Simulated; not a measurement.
# Do the potentials matter for GW? Te2Mo (P6_3/mmc) at Γ

Aim: G0W0 levels of Te2Mo (P6_3/mmc) at Γ with PAW set soft_1, hard PAW, norm-conserving and all-electron data.

Main program and level: unnamed code; G0W0 on PBE, plane waves, several kinds of atomic data.

## 1. The starting structure

The structure is hexagonal, space group P6_3/mmc (No. 194). Conventional cell: a = 3.518 Å, b = 3.518 Å, c = 13.974 Å, α = 90.00°, β = 90.00°, γ = 120.00°. Te has 3 Mo at 2.72 Å nearest. Mo has 6 Te at 2.72 Å nearest. Farther neighbours and most contacts between anions are not listed.

The cell and positions come from the Crystallography Open Database and are kept as given unless a step says otherwise. Spin-orbit coupling is left out unless a step names it.

## 2. PAW set soft_1 data

Now the one-shot GW correction: screening in the RPA, then the self-energy of the levels asked for. This step takes PAW set soft_1 files.

This step: G0W0 on PBE, plane waves, PAW; PAW set soft_1.

The input, input.yaml:

```yaml
crystal:
  lattice:
    - [3.5182, 0.0, 0.0]
    - [-1.7591, 3.0468505756, 0.0]
    - [0.0, 0.0, 13.9736]
  atoms:
    - { symbol: Te, position: [0.3333333333, 0.6666666667, 0.621] }
    - { symbol: Te, position: [0.6666666667, 0.3333333333, 0.121] }
    - { symbol: Te, position: [0.3333333333, 0.6666666667, 0.879] }
    - { symbol: Te, position: [0.6666666667, 0.3333333333, 0.379] }
    - { symbol: Mo, position: [0.3333333333, 0.6666666667, 0.25] }
    - { symbol: Mo, position: [0.6666666667, 0.3333333333, 0.75] }
kpoints:
  mp_grid: { grid: [6, 6, 2] }
hamiltonian:
  xc: pbe
  pseudopotentials: { kind: paw, paw: { folder: soft_1 } }
scf:
  occupations: { method: fixed }
gw:
  n_empty_bands: 624
  ecut_chi: 150.0
  qp_bands: [v6, c3]
  qp_kpoints: [[0, 0, 0]]
  screening: { model: contour_deformation }
```

On the command line:

```bash
$ dft run input.yaml --threads 3 --pin off --max-ram 92160MiB --backend cuda --events-out ev --progress --plain --runs-dir out --devices 1 --max-vram 13GiB
```

Numbers of over 12 decimals in the logs are rounded to 6 here.

Log:

```text
GPUs: using 1 of 1 available (devices: 1).
Engine: dft, x86_64-unknown-linux-gnu
Pseudopotentials: kind: paw
Pseudopotential: Te, paw, valence charge 16, recommended cutoff 420 eV (normal), soft_1/Te.paw
Pseudopotential: Mo, paw, valence charge 14, recommended cutoff 420 eV (normal), soft_1/Mo.paw
Functional definition: PBE
  parameter kappa = 0.804
  parameter beta = 0.066725
  exchange = pbe_x(kappa = kappa, mu = beta*pi^2/3)
  correlation = pbe_c(beta = beta)
device memory: the entry about to start is reckoned to put 2.7 GiB on a device that reports 29.0 GiB free (of which the cap on the GPU budget leaves the run 13.0 GiB)
GPU FFT provider: cuFFT
GPU libraries: cuBLAS 13.8.2, cuFFT 12.4.0, cuSOLVER 12.3.4
Crystal: 6 atoms, lattice volume = 149.789 Å³
Basis set: ecut = 420 eV, 2909 PW (Γ)
Bands: 56, of which v1, the nominal top of the filled ones, is band 46 counted from 1 (45 counted from 0)
Symmetry: 24 space group operations
Space group: P63/mmc (ITA 194), of the structure as read, at distance tolerance 5.3e-5 Å
k-points: 14 of 72
Non-local potential: Te, projectors of the file, l = 0: 2, l = 1: 2, l = 2: 2, l = 3: 1
Non-local potential: Mo, projectors of the file, l = 0: 3, l = 1: 2, l = 2: 2, l = 3: 1
PAW form: soft (Blöchl's): semilocal exchange-correlation on the pseudo side does not see the compensation charge
PAW one-centre angular grid: Te, 590 points (default); XC on 64 Gauss nodes
PAW one-centre angular grid: Mo, 590 points (default); XC on 64 Gauss nodes
Initial density: superposition of atomic densities (chi_scale 0.1, normalization cell, long waves kept (reshape's long-wave potential 0.01 eV rms))
Initial wavefunctions: pseudopotential atomic-orbital guess
GPU buffer pool allocated for 55296 grid points (all kernels)
GPU transforms: local potential and band sums: pruned to the plane-wave sphere, on 24×24×96
Functional: x = pbe(κ = 0.804, μ = 0.219515), c = pbe(β = 0.066725)
SCF iter   1: F=—  HF=-37835.277720 eV  |F-HF|=—  |Δ(HF+E_count)|=         —  Δρ=5.47e-2  dr2=6.43e0  ethr=3.10e-3  ⟨swp⟩=5.0  Hψ=2550  notcnv=0  defer=95
preconditioner: auto → Resta (q_TF=auto, 2.515 Å⁻¹)  ε∞=6.4  [insulator: Δε(μ)=0.754 eV  Ē_g=7.846 eV  n_scr=52 (ndim 8)  ℏωp=18.2 eV  f_vac=0.007  ε∞_Penn≈6.4]
SCF iter   2: F=—  HF=-37834.198158 eV  |F-HF|=—  |Δ(HF+E_count)|=    1.08e0  Δρ=2.11e-2  dr2=2.48e0  ethr=3.10e-3  ⟨swp⟩=3.0  Hψ=1386  notcnv=0  defer=98
SCF iter   3: F=—  HF=-37833.940722 eV  |F-HF|=—  |Δ(HF+E_count)|=   2.57e-1  Δρ=1.39e-2  dr2=4.25e-1  ethr=2.70e-3  ⟨swp⟩=1.9  Hψ=869  notcnv=0  defer=88
SCF iter   4: F=—  HF=-37833.845632 eV  |F-HF|=—  |Δ(HF+E_count)|=   9.51e-2  Δρ=1.94e-3  dr2=6.95e-3  ethr=4.62e-4  ⟨swp⟩=2.3  Hψ=1069  notcnv=0  defer=104
SCF iter   5: F=—  HF=-37833.847046 eV  |F-HF|=—  |Δ(HF+E_count)|=   1.41e-3  Δρ=6.74e-4  dr2=1.18e-3  ethr=7.56e-6  ⟨swp⟩=2.2  Hψ=1172  notcnv=0  defer=110
SCF iter   6: F=—  HF=-37833.847295 eV  |F-HF|=—  |Δ(HF+E_count)|=   2.49e-4  Δρ=2.19e-4  dr2=1.33e-4  ethr=1.28e-6  ⟨swp⟩=2.0  Hψ=1014  notcnv=0  defer=110
SCF iter   7: F=—  HF=-37833.847354 eV  |F-HF|=—  |Δ(HF+E_count)|=   5.96e-5  Δρ=5.70e-5  dr2=5.43e-6  ethr=1.44e-7  ⟨swp⟩=2.0  Hψ=958  notcnv=0  defer=79
SCF iter   8: F=—  HF=-37833.847362 eV  |F-HF|=—  |Δ(HF+E_count)|=   7.92e-6  Δρ=1.79e-5  dr2=6.12e-7  ethr=5.90e-9  ⟨swp⟩=2.5  Hψ=1295  notcnv=0  defer=40
SCF iter   9: F=-37833.847363 eV  HF=-37833.847363 eV  |F-HF|=7.29e-9  |Δ(HF+E_count)|=   4.74e-7  Δρ=4.86e-6  dr2=2.98e-8  ethr=1.09e-10  ⟨swp⟩=11.6  Hψ=3206  notcnv=0
SCF 1 converged in 9 iterations: F = -37833.847363 eV  dr2 = 2.98e-8
[...]
device memory: the entry about to start is reckoned to put 3.3 GiB (of the 3.4 GiB reckoned in all, the device holds 0.1 GiB already) on a device that reports 36.2 GiB free (of which the cap on the GPU budget leaves the run 13.0 GiB)
NSCF: frozen V_eff on 14 k-points
[...]
device memory: the entry about to start is reckoned to put 5.9 GiB on a device that reports 36.6 GiB free (of which the cap on the GPU budget leaves the run 13.0 GiB)
NSCF: frozen V_eff on 14 k-points
G₀W₀ screening: q 1/14
[... further progress lines ...]
SCF converged after 9 iterations
Free energy (F): -37833.847363 eV
Harris-Foulkes:  -37833.847363 eV  (|F-HF|=7.29e-9)
Internal energy: -37833.847363 eV  (E = F + TS)
E sigma→0 (E₀):  -37833.847363 eV
Fermi energy:    12.459033 eV
--- Per-component energies (eV) ---
  E_band       = -1145.506644
  E_kinetic    = 1536.879433
  E_local      = -8837.586825  (includes V_loc(G=0)·N_el)
  E_nonlocal   = 565.165906
  E_hartree    = 4173.436817
  E_xc         = -842.791662
  E_vxc        = -848.044404  (∫ρ·V_xc dr)
  E_paw        = -25112.329881  (= ΣΔE_a)
  E_vpaw       = -1908.792932  (= ΣTr[D̂ρ^β])
  E_aug_tail   = 0.000465  (compensation charges beyond the density's cutoff)
  E_ewald      = -9316.621616
  E_smearing   = -0.000000  (= −TS)
  E_closure    = -0.000000  (closes the sum)
  Σ components = -37833.847363   (vs F -37833.847363, Δ=0.00e0)
--- Band table (eV; the first three rows and the last of 14) ---
  k-point 0: bands = [... 42 lower, 11.4458, 11.4458, 12.1360, 12.4590, 15.3632, 15.3632, 15.4961, 15.4961, ... 6 higher]
  k-point 1: bands = [... 42 lower, 11.4282, 11.4282, 12.3779, 12.3779, 15.4009, 15.4009, 15.4009, 15.4009, ... 6 higher]
  k-point 2: bands = [... 42 lower, 11.2319, 11.4698, 12.0142, 12.1763, 14.2634, 14.5308, 14.5575, 14.7996, ... 6 higher]
  k-point 13: bands = [... 42 lower, 10.4647, 10.4647, 12.2496, 12.2496, 13.4386, 13.4386, 14.0857, 14.0857, ... 6 higher]
--- G₀W₀: contour deformation, 7 samples at zero and on the imaginary axis and 1 off it, 72 q-points, 624 empty bands' worth ---
  eigenvalues of the whole cell's RPA ε∞ on this k-mesh (on a slab, of 1 + 4πα/V) = 10.6658, 19.5869, 19.5869; static W/v taken at q = 0 is 0.054146
  bands read: the sum over 670 bands ends inside a degenerate multiplet in 2 slots, whose members it reads at an even weight; the widest, k=1: bands 669 to 672 (counted from 1) at 2/4 each
    ik  band        ε_KS         Σx   Σc(E_QP)       V_xc       Z   E_QP_lin       E_QP  E_QP is
     0    41     11.4103   -19.7269     0.8900   -18.8007  0.7255    11.3741    11.3742  root
     0    42     11.4103   -19.7269     0.8900   -18.8007  0.7255    11.3741    11.3742  root
     0    43     11.4458   -19.8025     0.8543   -18.9247  0.7256    11.4223    11.4223  root
     0    44     11.4458   -19.8025     0.8543   -18.9247  0.7256    11.4223    11.4223  root
     0    45     12.1360   -16.2208     1.0256   -14.7019  0.7658    11.6376    11.6426  root
     0    46     12.4590   -18.8309     0.2538   -18.5248  0.7228    12.4068    12.4069  root
     0    47     15.3632   -12.6050    -4.1528   -16.8101  0.7291    15.4155    15.4154  root
     0    48     15.3632   -12.6050    -4.1528   -16.8101  0.7291    15.4155    15.4154  root
     0    49     15.4961   -12.5105    -4.2235   -16.7744  0.7274    15.5366    15.5366  root
```

The job ended after 33 s (1 × NVIDIA H100 80GB HBM3 (shared by 6 runs) with 3 threads of AMD EPYC 7R13 (Zen 3), shared host; peak memory 1.9 GiB; 41 s of CPU time).

Numbers from this step:

| Item | Value |
| --- | --- |
| bands summed | 670 |
| RPA ε∞ on this mesh (eigenvalues) | 10.67, 19.59, 19.59 |
| plane waves in the screening matrix | 639 |
| q-points in the mesh | 72 |
| least direct G0W0 gap on the computed points | 3.009 eV |

## 3. Hard PAW data

This step: G0W0 on PBE, plane waves, PAW.

input.yaml: that of step 2 with these lines changed.

```diff
@@ -16,3 +16,3 @@
   xc: pbe
-  pseudopotentials: { kind: paw, paw: { folder: soft_1 } }
+  pseudopotentials: { kind: paw, source: dft }
 scf:
```

Log:

```text
GPUs: using 1 of 1 available (devices: 1).
[...]
GPU FFT provider: cuFFT
GPU libraries: cuBLAS 13.8.2, cuFFT 12.4.0, cuSOLVER 12.3.4
Crystal: 6 atoms, lattice volume = 149.789 Å³
Basis set: ecut = 640 eV, 5559 PW (Γ)
Bands: 56, of which v1, the nominal top of the filled ones, is band 46 counted from 1 (45 counted from 0)
[... 1 set-up line left out ...]
[...]
k-points: 14 of 72
[...]
GPU buffer pool allocated for 108000 grid points (all kernels)
[...]
SCF iter   1: F=—  HF=-37846.277984 eV  |F-HF|=—  |Δ(HF+E_count)|=         —  Δρ=5.47e-2  dr2=6.32e0  ethr=3.10e-3  ⟨swp⟩=5.4  Hψ=2591  notcnv=0  defer=79
[...]
SCF iter  10: F=-37844.803715 eV  HF=-37844.803715 eV  |F-HF|=1.67e-10  |Δ(HF+E_count)|=   8.37e-9  Δρ=1.11e-6  dr2=1.65e-9  ethr=1.09e-10  ⟨swp⟩=3.0  Hψ=1665  notcnv=0
SCF 1 converged in 10 iterations: F = -37844.803715 eV  dr2 = 1.65e-9
[...]
NSCF: frozen V_eff on 14 k-points
[...]
G₀W₀ screening: q 1/14
[... further progress lines ...]
SCF converged after 10 iterations
Free energy (F): -37844.803715 eV
[...]
Internal energy: -37844.803715 eV  (E = F + TS)
E sigma→0 (E₀):  -37844.803715 eV
Fermi energy:    13.093940 eV
[...]
--- Band table (eV; the first three rows and the last of 14) ---
  k-point 0: bands = [... 42 lower, 12.0802, 12.0802, 12.7701, 13.0939, 15.9974, 15.9974, 16.1303, 16.1303, ... 6 higher]
  k-point 1: bands = [... 42 lower, 12.0626, 12.0626, 13.0126, 13.0126, 16.0352, 16.0352, 16.0352, 16.0352, ... 6 higher]
  k-point 2: bands = [... 42 lower, 11.8665, 12.1046, 12.6492, 12.8110, 14.8984, 15.1656, 15.1925, 15.4341, ... 6 higher]
  k-point 13: bands = [... 42 lower, 11.0994, 11.0994, 12.8843, 12.8843, 14.0741, 14.0741, 14.7211, 14.7211, ... 6 higher]
[...]
0    41     12.0447   -19.7227     0.8605   -18.7963  0.7254    11.9788    11.9789  root
     0    42     12.0447   -19.7227     0.8605   -18.7963  0.7254    11.9788    11.9789  root
     0    43     12.0802   -19.7983     0.8246   -18.9204  0.7255    12.0268    12.0269  root
     0    44     12.0802   -19.7983     0.8246   -18.9204  0.7255    12.0268    12.0269  root
     0    45     12.7701   -16.2160     1.0002   -14.6944  0.7658    12.2431    12.2488  root
     0    46     13.0939   -18.8278     0.2258   -18.5227  0.7227    13.0145    13.0147  root
     0    47     15.9974   -12.6040    -4.1839   -16.8032  0.7292    16.0127    16.0127  root
     0    48     15.9974   -12.6040    -4.1839   -16.8032  0.7292    16.0127    16.0127  root
     0    49     16.1303   -12.5095    -4.2544   -16.7665  0.7274    16.1330    16.1330  root
```

It took 38 s on 1 × NVIDIA H100 80GB HBM3 (shared by 6 runs) with 3 threads; peak memory 2.4 GiB.

Numbers from this step:

| Item | Value |
| --- | --- |
| bands summed | 670 |
| RPA ε∞ on this mesh (eigenvalues) | 10.67, 19.59, 19.59 |
| plane waves in the screening matrix | 639 |
| q-points in the mesh | 72 |
| least direct G0W0 gap on the computed points | 2.998 eV |

## 4. Norm-conserving data

This step: G0W0 on PBE, plane waves, norm-conserving pseudopotentials.

input.yaml: that of step 3 with these lines changed.

```diff
@@ -16,3 +16,3 @@
   xc: pbe
-  pseudopotentials: { kind: paw, source: dft }
+  pseudopotentials: { kind: nc }
 scf:
```

Log:

```text
GPUs: using 1 of 1 available (devices: 1).
[...]
GPU FFT provider: cuFFT
GPU libraries: cuBLAS 13.8.2, cuFFT 12.4.0, cuSOLVER 12.3.4
Crystal: 6 atoms, lattice volume = 149.789 Å³
Basis set: ecut = 1120 eV, 12821 PW (Γ)
Bands: 56, of which v1, the nominal top of the filled ones, is band 46 counted from 1 (45 counted from 0)
[... 1 set-up line left out ...]
[...]
k-points: 14 of 72
[...]
0    44     11.7628   -19.7880     0.8287   -18.9143  0.7255    11.7178    11.7179  root
     0    45     12.4611   -16.2020     1.0424   -14.6891  0.7659    11.9861    11.9906  root
     0    46     12.7829   -18.8110     0.2292   -18.5108  0.7228    12.7118    12.7119  root
     0    47     15.6762   -12.6045    -4.1433   -16.8123  0.7292    15.7408    15.7406  root
     0    48     15.6762   -12.6045    -4.1433   -16.8123  0.7292    15.7408    15.7406  root
     0    49     15.8086   -12.5099    -4.2124   -16.7765  0.7275    15.8629    15.8628  root
[key lines of the parts left out:]
SCF converged after 9 iterations
Free energy (F): -15230.651256 eV
Fermi energy:    12.782871 eV
```

Elapsed: 64 s, on 1 × NVIDIA H100 80GB HBM3 (shared by 6 runs) with 3 threads; peak memory 3.7 GiB.

This step gave:

```yaml
bands_summed: 670
rpa_eps_infinity_on_this_mesh_eigenvalues: 10.71, 19.64, 19.64
plane_waves_in_the_screening_matrix: 639
least_direct_g0w0_gap_on_the_computed_points: 3.029 eV
```

## 5. All-electron data

This step: G0W0 on PBE, plane waves, all-electron datasets made for the crystal.

input.yaml: that of step 4 with these lines changed.

```diff
@@ -16,3 +16,3 @@
   xc: pbe
-  pseudopotentials: { kind: nc }
+  pseudopotentials: { kind: all_electron }
 scf:
```

Log:

```text
GPUs: using 1 of 1 available (devices: 1).
[...]
GPU FFT provider: cuFFT
GPU libraries: cuBLAS 13.8.2, cuFFT 12.4.0, cuSOLVER 12.3.4
Crystal: 6 atoms, lattice volume = 149.789 Å³
Basis set: ecut = 2805 eV, 50641 PW (Γ), exchange–correlation on 128×128×486 points (8 copies of the dense FFT grid, shifted against one another)
Bands: 176, of which v1, the nominal top of the filled ones, is band 146 counted from 1 (145 counted from 0)
[...]
0   144     17.9813   -19.7931     0.8208   -18.9240  0.7257    17.9329    17.9330  root
     0   145     18.6692   -16.2104     1.0139   -14.6988  0.7659    18.1662    18.1715  root
     0   146     18.9944   -18.8214     0.2219   -18.5238  0.7230    18.9186    18.9187  root
     0   147     21.8984   -12.5737    -4.1762   -16.7875  0.7288    21.9360    21.9359  root
     0   148     21.8984   -12.5737    -4.1762   -16.7875  0.7288    21.9360    21.9359  root
     0   149     22.0313   -12.4774    -4.2462   -16.7495  0.7259    22.0572    22.0572  root
[key lines of the parts left out:]
SCF converged after 10 iterations
Free energy (F): -959894.676703 eV
Fermi energy:    18.994385 eV
```

It took 6.7 min on 1 × NVIDIA H100 80GB HBM3 (shared by 6 runs) with 3 threads; peak memory 13 GiB; 11 min of CPU time.

Numbers from this step:

```yaml
bands_summed: 770
rpa_eps_infinity_on_this_mesh_eigenvalues: 10.66, 19.59, 19.59
plane_waves_in_the_screening_matrix: 639
least_direct_g0w0_gap_on_the_computed_points: 3.017 eV
```

## 6. The levels at Γ

PBE levels at Γ, in eV from the top filled level at Γ, which need not be the valence top:

```
band  PAW set soft_1  hard PAW  norm-conserving  all-electron
  v6          -1.049    -1.049           -1.056        -1.048
  v5          -1.049    -1.049           -1.056        -1.048
  v4          -1.013    -1.014           -1.020        -1.013
  v3          -1.013    -1.014           -1.020        -1.013
  v2          -0.323    -0.324           -0.322        -0.325
  v1           0.000     0.000            0.000         0.000
  c1           2.904     2.904            2.893         2.904
  c2           2.904     2.904            2.893         2.904
  c3           3.037     3.036            3.026         3.037
```

G0W0 levels at Γ, in eV from the top filled level at Γ, which need not be the valence top:

```
band  PAW set soft_1  hard PAW  norm-conserving  all-electron
  v6          -1.033    -1.036           -1.041        -1.033
  v5          -1.033    -1.036           -1.041        -1.033
  v4          -0.985    -0.988           -0.994        -0.986
  v3          -0.985    -0.988           -0.994        -0.986
  v2          -0.764    -0.766           -0.721        -0.747
  v1           0.000     0.000            0.000         0.000
  c1           3.008     2.998            3.029         3.017
  c2           3.008     2.998            3.029         3.017
  c3           3.130     3.118            3.151         3.139
```

Times are wall times on 1 × NVIDIA H100 80GB HBM3 (shared by 6 runs) with 3 threads of AMD EPYC 7R13 (Zen 3), shared host, good to a factor of about two.

```
           data  cutoff (eV)  plane waves  electrons     time  host memory (GiB)
 PAW set soft_1          420         2909       92.0     33 s                1.9
       hard PAW          640         5559       92.0     38 s                2.4
norm-conserving         1120        12821       92.0     64 s                3.7
   all-electron         2805        50641      292.0  6.7 min                 13
```

## 7. Summary of results

| Item | Value |
| --- | --- |
| PAW set soft_1 | direct gap at Γ 3.01 eV (start 2.90 eV) |
| hard PAW | direct gap at Γ 3.00 eV (start 2.90 eV) |
| norm-conserving | direct gap at Γ 3.03 eV (start 2.89 eV) |
| all-electron | direct gap at Γ 3.02 eV (start 2.90 eV) |
| settings | 6×6×2 mesh, 624 empty bands, screening to 150 eV |

What this shows: Against the all-electron run, the direct G0W0 gap at Γ differs by −0.01 eV (PAW set soft_1), −0.02 eV (hard PAW) and +0.01 eV (norm-conserving), and the starting gap by +0.0002, −0.0005 and −0.01 eV. The largest difference in any level is +0.03 eV, for v2 on norm-conserving data. All runs share mesh, empty bands and screening cutoff, which are modest; harder data converge more slowly in bands, so part of the differences is basis error. The many-body steps are scalar-relativistic: spin-orbit coupling is not in them.

[Paths, hosts, dates, memory and timing lines, banners, echoed tables and standing remarks are left out of the program output.]

[Logs are printed without paths, hosts, clocks, repeated set-up lines and the standing remarks that a program may print on its own settings, such as how far it seeks lower states.]

[Runs of the session that timed out or met a known fault of the program may be left out.]

[Cells called generated may have been cut or substituted from an entry of the Crystallography Open Database or the Materials Project.]

[Hosts, paths, dates, database ids (printed as entryN), source tags and the programs' standing remarks are cut or masked in the printed files.]
